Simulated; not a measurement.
## Where Sb_B puts its levels in the gap of BP (F-43m)

Aim: at which Fermi levels does Sb_B in BP (F-43m) change its charge? The model is a cell of 54 host atoms with 1 B taken out and 1 Sb put in.

Main program and level: unnamed code; place-levels on r2SCAN runs: charge-transition levels and formation energies with image-charge correction and potential alignment at the atomic sites; PAW set soft_1.

## Step 1: Set-up

The cell holds 54 atoms: 26 B, 27 P and 1 Sb. Its edges and angles: a = 9.623 Å, b = 9.623 Å, c = 9.623 Å, α = 60.0°, β = 60.0°, γ = 60.0°. It derives from BP (space group F-43m). Nearest the centre at fractional (0.667, 0.333, 0.667): Sb47 at 0.00 Å, P22 at 1.96 Å, P40 at 1.96 Å, P24 at 1.96 Å, P28 at 1.96 Å, B41 at 3.21 Å, B35 at 3.21 Å, B29 at 3.21 Å.

Coordinates:

```xyz
54
Lattice="0.0000 6.8046 6.8046 6.8046 0.0000 6.8046 6.8046 6.8046 0.0000" Properties=species:S:1:pos:R:3 pbc="T T T"
B     0.0000    0.0000    0.0000
P     3.4023    3.4023    3.4023
B     2.2682    2.2682    0.0000
P     5.6705    5.6705    3.4023
B     4.5364    4.5364    0.0000
P     7.9386    7.9386    3.4023
B     2.2682    0.0000    2.2682
P     5.6705    3.4023    5.6705
B     4.5364    2.2682    2.2682
P     7.9386    5.6705    5.6705
B     6.8046    4.5364    2.2682
P    10.2068    7.9386    5.6705
B     4.5364    0.0000    4.5364
P     7.9386    3.4023    7.9386
B     6.8046    2.2682    4.5364
P    10.2068    5.6705    7.9386
B     9.0727    4.5364    4.5364
P    12.4750    7.9386    7.9386
B     0.0000    2.2682    2.2682
P     3.4023    5.6705    5.6705
B     2.2682    4.5364    2.2682
P     5.6705    7.9386    5.6705
B     4.5364    6.8046    2.2682
P     7.9386   10.2068    5.6705
B     2.2682    2.2682    4.5364
P     5.6705    5.6705    7.9386
B     4.5364    4.5364    4.5364
P     7.9386    7.9386    7.9386
B     6.8046    6.8046    4.5364
P    10.2068   10.2068    7.9386
B     4.5364    2.2682    6.8046
P     7.9386    5.6705   10.2068
B     6.8046    4.5364    6.8046
P    10.2068    7.9386   10.2068
B     9.0727    6.8046    6.8046
P    12.4750   10.2068   10.2068
B     0.0000    4.5364    4.5364
P     3.4023    7.9386    7.9386
B     2.2682    6.8046    4.5364
P     5.6705   10.2068    7.9386
B     4.5364    9.0727    4.5364
P     7.9386   12.4750    7.9386
B     2.2682    4.5364    6.8046
P     5.6705    7.9386   10.2068
B     4.5364    6.8046    6.8046
P     7.9386   10.2068   10.2068
Sb    6.8046    9.0727    6.8046
P    10.2068   12.4750   10.2068
B     4.5364    4.5364    9.0727
P     7.9386    7.9386   12.4750
B     6.8046    6.8046    9.0727
P    10.2068   10.2068   12.4750
B     9.0727    9.0727    9.0727
P    12.4750   12.4750   12.4750
```

Known beforehand: the electronic dielectric constant, 9.31, and the static one, 9.42, computed on the host (DFPT, PBEsol, on the r2SCAN cell), and a cell off the functional's own equilibrium shifts the ionic part.

The cell's shortest repeat is 9.6 Å.

## Step 2: What was run first

Levels follow from differences of total energies between charge states, each relaxed by itself.

Random displacements of about 0.05 Å break the site symmetry at the start, so that the relaxation can reach a distorted minimum if there is one. Forces are taken on a 2×2×2 shifted mesh. The cell holds 1 electron more than the neutral one, with a uniform background that keeps it neutral on the whole. The electron count is odd, so at least one spin is unpaired; this run locks the moment at 1 μB.

The sampling was tested on the host first: at the k-points planned (1x1x1 shifted 0.25 0.25 0.25) its energy lies 0.152 eV an atom from the dense-mesh value, so the final energies take a denser sampling.

One state's input; the others differ in charge, spin, start and seed, and in occupations where the table says so.

The input, qm1_M1.relax/input.yaml:

```yaml
crystal:
  lattice:
    - [0.0, 2.26818541, 2.26818541]
    - [2.26818541, 0.0, 2.26818541]
    - [2.26818541, 2.26818541, 0.0]
  atoms:
    - { symbol: B, position: [0.0, 0.0, 0.0] }
    - { symbol: P, position: [0.75, 0.75, 0.75] }
  supercell: [3, 3, 3]
  defects: [{ substitution: { at: 46, symbol: Sb } }]
total_charge: -1
basis:
  ecutwfc: 500
  xc_grid: 2
hamiltonian:
  xc: r2scan
  pseudopotentials: { kind: paw, paw: { folder: soft_1 } }
kpoints:
  mp_grid: { grid: [2, 2, 2], shift: [0.5, 0.5, 0.5] }
magnetization:
  spin_polarized: true
  initial_magnetization: 1
  spin_locking: { lock_magnetization: hard }
scf:
  occupations: { method: fixed }
  max_iter: 100
output:
  forces: true
  charged_corrections: { epsilon: 9.31, static_epsilon: 9.42 }
relax:
  f_tol: 0.02
  max_steps: 80
  random_displacement: { amplitude: 0.05, seed: 2409 }
checkpoint:
  write: "../qm1_M1.relax.run"
  compress: false
  write_wavefunctions: true
  write_every: 100000
```

Run with:

```sh
> dft run input.yaml --threads 4 --pin off --max-ram 7536MiB --backend cpu --events-out ev --progress --plain --runs-dir out
```

The run of this state that the levels use, under r2SCAN:

The input, qm1_M1.point/input.yaml:

```yaml
crystal:
  checkpoint: "../qm1_M1.relax.run"
  host: checkpoint
total_charge: -1
basis:
  ecutwfc: 500
  xc_grid: 2
hamiltonian:
  xc: r2scan
  pseudopotentials: { kind: paw, paw: { folder: soft_1 } }
kpoints:
  mp_grid: { grid: [2, 2, 2], shift: [0.5, 0.5, 0.5] }
magnetization:
  spin_polarized: true
  initial_magnetization: 1
  spin_locking: { lock_magnetization: hard }
scf:
  occupations: { method: fixed }
  max_iter: 100
output:
  forces: true
  eigenvalues: true
  charged_corrections:
    epsilon: 9.31
    static_epsilon: 9.42
    defect_position: [0.666667, 0.333333, 0.666667]
  eigenstates: { localisation: true }
  populations: true
  efg: {}
checkpoint:
  read: "../qm1_M1.relax.run"
  write: "../qm1_M1.point.run"
  compress: false
  write_wavefunctions: false
  write_every: 100000
```

Relaxations under r2SCAN at a 2×2×2 shifted mesh; times on 4 threads of Intel Xeon Platinum 8488C (Sapphire Rapids), shared host:

```tsv
charge	moment (μB)	occupations	outcome	steps	largest displacement against the far atoms (Å)	time
−1	1	fixed	converged	42	0.63	19 min
0	0	fixed	converged	7	0.41	1.7 min
+1	1	fixed	converged	5	0.38	4.5 min
+2	0	fixed	converged	6	0.36	91 s
0	2	fixed	converged	10	0.43	5.8 min
```

Single points under r2SCAN at a 2×2×2 shifted mesh; times on 4 threads of Intel Xeon Platinum 8488C (Sapphire Rapids), shared host:

```tsv
charge	moment (μB)	occupations	outcome	time
−1	1	fixed	converged	32 s
0	0	fixed	converged	21 s
+1	1	fixed	converged	33 s
+2	0	fixed	converged	16 s
0	2	fixed	converged	39 s
```

Distances (Å) from Sb47 to the nearest atoms after relaxation with r2SCAN:

```tsv
charge	moment (μB)	1.	2.	3.	4.	5.	6.
−1	1	P 2.36	P 2.36	P 2.37	P 2.42	B 3.13	B 3.15
0	0	P 2.35	P 2.35	P 2.35	P 2.36	B 3.22	B 3.22
0	2	P 2.34	P 2.34	P 2.35	P 2.37	B 3.25	B 3.25
+1	1	P 2.33	P 2.33	P 2.33	P 2.34	B 3.24	B 3.24
+2	0	P 2.31	P 2.31	P 2.31	P 2.31	B 3.26	B 3.26
```

## Step 3: Levels against the band edges, r2SCAN

A charged cell interacts with its images and the background, and its potential has another zero than the host's. place-levels removes the first by a point-charge model, screened by the static dielectric constant since the ions have relaxed around the charge, and the second by comparing potentials at atoms far from the defect.

The host is a run of the defect-free crystal in the same cutoffs, grids and k-points, so that basis and sampling errors cancel in part in the differences. The host is run in a cell of 2 atoms on a matching mesh. Its band edges are searched through the zone by a band path, so the gap is smaller than, or equal to, that on the mesh. Chemical potentials are energies per atom of B (alpha-rhombohedral (B12)) and Sb (A7 rhombohedral), run with the same functional and cutoff.

The input, levels.point.yaml:

```yaml
host:
  run: host.point.run
states: [qm1_M1.point.run, q0.point.run, qp1_M1.point.run, qp2.point.run, q0_M2.point.run]
geometry_from:
  qm1_M1.point.run: qm1_M1.relax.run
  q0.point.run: q0.relax.run
  qp1_M1.point.run: qp1_M1.relax.run
  qp2.point.run: qp2.relax.run
  q0_M2.point.run: q0_M2.relax.run
  host.point.run: host.relax.run
chemical_potentials:
  B:
    energy: -156.554104
    dataset: <sha256 of the dataset>
  Sb:
    energy: -6499.197686
    dataset: <sha256 of the dataset>
epsilon: 9.31
static_epsilon: 9.42
vertical:
  - { from: qm1_M1.point.run, to: qm1_M1.point_neutral.run }
  - { from: qp1_M1.point.run, to: qp1_M1.point_neutral.run }
  - { from: qp2.point.run, to: qp2.point_neutral.run }
```

Run with:

```sh
> dft place-levels levels.point.yaml -- --threads 4 --pin off --max-ram 7536MiB
```

Numbers of over 12 decimals in the logs are rounded to 6 here.

The program printed:

```text
[... repeated set-up lines and file paths are left out, and long positions are rounded to six places ...]
(+2/+1) 0.652 eV above the valence edge, 0.756 eV under the conduction edge
(+1/0) 1.084 eV above the valence edge, 0.323 eV under the conduction edge
(0/-1) 1.529 eV above the valence edge (+2.107 eV without the band-filling correction), in the conduction band
formation energy of charge +2: +5.494 eV with the Fermi level at the valence edge
formation energy of charge +1: +6.145 eV with the Fermi level at the valence edge
formation energy of charge 0: +7.229 eV with the Fermi level at the valence edge
formation energy of charge -1: +8.758 eV with the Fermi level at the valence edge
vertical -1 to 0: no energy, since no alignment is typed
  the change from vertical[0].from (qm1_M1.point.run) to vertical[0].to (qm1_M1.point_neutral.run): by its potential at epsilon 9.31 it stands at 0.456 0.247 0.580, with an rms radius of about 4.3 Å (3.0 2.1 2.1 Å across the planes of the cell's vectors); [...]
vertical +1 to 0: no energy, since no alignment is typed
  the change from vertical[1].from (qp1_M1.point.run) to vertical[1].to (qp1_M1.point_neutral.run): by its potential at epsilon 9.31 it stands at 0.597 0.263 0.597, with an rms radius of about 4.0 Å (2.3 2.3 2.3 Å across the planes of the cell's vectors); [...]
vertical +2 to 0: no energy, since no alignment is typed
  the change from vertical[2].from (qp2.point.run) to vertical[2].to (qp2.point_neutral.run): by its potential at epsilon 9.31 it stands at 0.597 0.264 0.597, with an rms radius of about 3.8 Å (2.2 2.2 2.2 Å across the planes of the cell's vectors); [...]
  edges by r2scan, gap 1.407 eV; the host is sampled to repeats of 19.25 Å
  the defect's cells are sampled to repeats of 19.25 Å, like sampling
  charge +2: -31106.1994 eV with its correction of +1.889 eV, at epsilon 9.42, aligned at sites: +0.4295 eV, mean over 19 atomic sites at or beyond 4.81 Å from the defect at [0.6667, 0.3333, 0.6667], with +0.000000 for the charge's moments and without [...]
  charge +1: -31096.3182 eV with its correction of +0.744 eV, at epsilon 9.42, aligned at sites: +0.4866 eV, mean over 19 atomic sites at or beyond 4.81 Å from the defect at [0.6667, 0.3333, 0.6667], with +0.000000 for the charge's moments and without [...]
  charge 0: +0.000 eV for its dipole among its images, +0.000 omitted
  charge -1: -31074.6686 eV with its correction of -0.356 eV, at epsilon 9.42, aligned at sites: +0.6133 eV, mean over 19 atomic sites at or beyond 4.81 Å from the defect at [0.6667, 0.3333, 0.6667], with +0.000000 for the charge's moments and without [...]
  charge 0: states[4] (q0_M2.point.run) stands 0.622 eV higher, with a moment of 2.00 μB against 0.00
  of states[3] (qp2.point.run): it parts from the run at its places by a charge that spreads by about 2.2 Å along one vector (1.4 Å or more is wide), by its potential at epsilon 9.31, taken for that of held ions (one typed too small widens it), where the cell [...]
  of states[2] (qp1_M1.point.run): it parts from the run at its places by a charge that spreads by about 2.3 Å along one vector (1.4 Å or more is wide), by its potential at epsilon 9.31, taken for that of held ions (one typed too small widens it), where the [...]
  of states[0] (qm1_M1.point.run): it parts from the run at its places by a charge that spreads by about 3 Å along one vector (1.4 Å or more is wide), by its potential at epsilon 9.31, taken for that of held ions (one typed too small widens it), where the [...]
  of states[4] (q0_M2.point.run): its moments are held at its close (magnetization.spin_locking), by a field of 0.298 eV a Bohr magneton, and its energy and levels are of the state that this holds: a run that lets them go can end lower; band_overlap_at_count; [...]
  of vertical[0].from (qm1_M1.point.run): band_overlap_at_count; stability_check_not_made; of the run under geometry_from: band_overlap_at_count; [...]
  of vertical[1].from (qp1_M1.point.run): stability_check_not_made; [...]
  of vertical[2].from (qp2.point.run): it parts from the run at its places by a charge that spreads by about 2.2 Å along one vector (1.4 Å or more is wide), by its potential at epsilon 9.31, taken for that of held ions (one typed too small widens it), where [...]
```

It took 0.43 s on 4 threads of Intel Xeon Platinum 8488C (Sapphire Rapids), shared host.

Levels between the charges placed, in eV above the valence top:

```tsv
	gap (eV)	(+2/+1)	(+1/0)	(0/−1)
r2SCAN	1.41	0.65	1.08	1.53
```

Corrections by state:

```tsv
charge	moment (μB)	image terms and alignment (eV)	band filling (eV)	ε used	over the lowest of its charge, as the program ranks them, band filling apart (eV)
+2	0.0	1.889	-	9.42	0.000
+1	1.0	0.744	-	9.42	0.000
0	0.0	0.000	-	-	0.000
−1	1.0	-0.356	-0.578	9.42	0.000
0	2.0	0.000	-	-	0.622
```

The charged structures listed were also run neutral, and place-levels reads from each pair, by the potential or the spins, how wide the charge is by which they differ; that can be the carrier of either run.

```tsv
charge	rms radius (Å)	spread where it is widest against the cell (Å)	wide from (Å)	reading
+2	3.8	2.20	1.36	wide
+1	4.0	2.29	1.36	wide
−1	4.3	3.03	1.36	wide
```

The neutral runs of these pairs need not share the spin of the lowest neutral state, and very wide values only mean spread over the cell.

From the program's caveats on the states, each cut to its opening words:

- charge +2: it parts from the run at its places by a charge that spreads by about 2.2 Å along one vector (1.4 Å or more is wide), by its potential at epsilon 9.31, taken [...]
- charge +2: its alignment with the host at atomic sites is doubtful: the mean over the far sites moves by -0.0939 eV from their farther parts to their nearer, more than [...]
- charge +1 (1 μB): it parts from the run at its places by a charge that spreads by about 2.3 Å along one vector (1.4 Å or more is wide), by its potential at epsilon 9.31, taken [...]
- charge +1 (1 μB), −1 (1 μB), 0 (2 μB): flagged: stability check not made
- charge −1 (1 μB): it parts from the run at its places by a charge that spreads by about 3 Å along one vector (1.4 Å or more is wide), by its potential at epsilon 9.31, taken for [...]
- charge −1 (1 μB): a band-filling correction moves a carrier to the host's band edge, which changes its energy by -0.578 eV
- charge −1 (1 μB), 0 (2 μB): filled levels lie above empty ones at the fixed electron count
- charge 0 (2 μB): its moments are held at its close (magnetization.spin_locking), by a field of 0.298 eV a Bohr magneton, and its energy and levels are of the state that this [...]

Chemical potentials of the elements' reference phases, run alike. Formation energy by charge state (elemental references; gap 1.41 eV):

```tsv
charge	at valence top (eV)	at conduction bottom (eV)	correction included (eV)
+2	5.49	8.31	1.89
+1	6.15	7.55	0.74
0	7.23	7.23	0.00
−1	8.76	7.35	-0.93
```

```json
{"Fermi level (eV)": "0.00", "lowest formation energy (eV)": "5.49"}
{"Fermi level (eV)": "0.13", "lowest formation energy (eV)": "5.75"}
{"Fermi level (eV)": "0.26", "lowest formation energy (eV)": "6.00"}
{"Fermi level (eV)": "0.38", "lowest formation energy (eV)": "6.26"}
{"Fermi level (eV)": "0.51", "lowest formation energy (eV)": "6.52"}
{"Fermi level (eV)": "0.64", "lowest formation energy (eV)": "6.77"}
{"Fermi level (eV)": "0.77", "lowest formation energy (eV)": "6.91"}
{"Fermi level (eV)": "0.90", "lowest formation energy (eV)": "7.04"}
{"Fermi level (eV)": "1.02", "lowest formation energy (eV)": "7.17"}
{"Fermi level (eV)": "1.15", "lowest formation energy (eV)": "7.23"}
{"Fermi level (eV)": "1.28", "lowest formation energy (eV)": "7.23"}
{"Fermi level (eV)": "1.41", "lowest formation energy (eV)": "7.23"}
```

## Step 4: Summary of results

| Property | Result |
| --- | --- |
| gap of the host | 1.41 eV (r2SCAN) |
| level (plus 2/plus 1) | 0.65 eV above the valence top |
| level (plus 1/0) | 1.08 eV above the valence top |
| level (0/minus 1) | 1.53 eV above the valence top, past the conduction bottom (2.11 eV above the valence top without the band-filling term) |
| lowest of the charges placed, just above the valence top (0.02 eV) | +2 |
| lowest of the charges placed, just below the conduction bottom (0.02 eV) | 0 |
| lowest formation energy at mid-gap of the charges run, elemental references | 6.85 eV |

What this shows: Of the charges placed (−1, 0, +1 and +2), the lowest changes at 0.65 eV (+2/+1) and 1.08 eV (+1/0) above the valence top, in a gap of 1.41 eV. (+2/+1) and (+1/0) lie nearer to a band edge than the share of the finite-size correction in them (1.14 and 0.74 eV), and that correction holds for a localised charge alone. Charges above +2 were not placed, so these runs say nothing of levels that involve them. States placed: +2 at 0 μB; +1 at 1 μB; 0 at 0 μB and 2 μB; −1 at 1 μB. Other spin states or structures, where not listed, weren't placed. The program finds carriers beyond a band edge of the host and adds a band-filling term at charge −1 (-0.58 eV); steps to such a charge show no bound level, and a defect level inside a band would be read the same way. Corrections reach 1.9 eV, so the cell is small for these charges and their levels are rough. Sb is taken at its element; compounds, which aren't counted here, bound the chemical potentials and would shift these formation energies. The program doubts the alignment of potentials for at least one state, a sign that the cell is small. Limits: r2SCAN makes the gap too small and tends to spread out bound carriers; spin–orbit coupling, which can matter with heavy atoms, is left out.

[Logs are printed without paths, hosts, clocks, repeated set-up lines and the standing remarks that a program may print on its own settings, such as how far it seeks lower states.]

[Hosts, paths, dates, database ids (printed as entryN), source tags and the programs' standing remarks are cut or masked in the printed files.]

[Where a table of states has a column of steps, it counts the stored structures, which are thinned; the runs took as many ionic steps or more.]

[A defect's name tells the site on which it was built; relaxed atoms can leave that site.]

[For some hosts the program warned that the k-mesh of the response run may be too coarse for force constants and the static dielectric constant; such warnings are not shown here.]
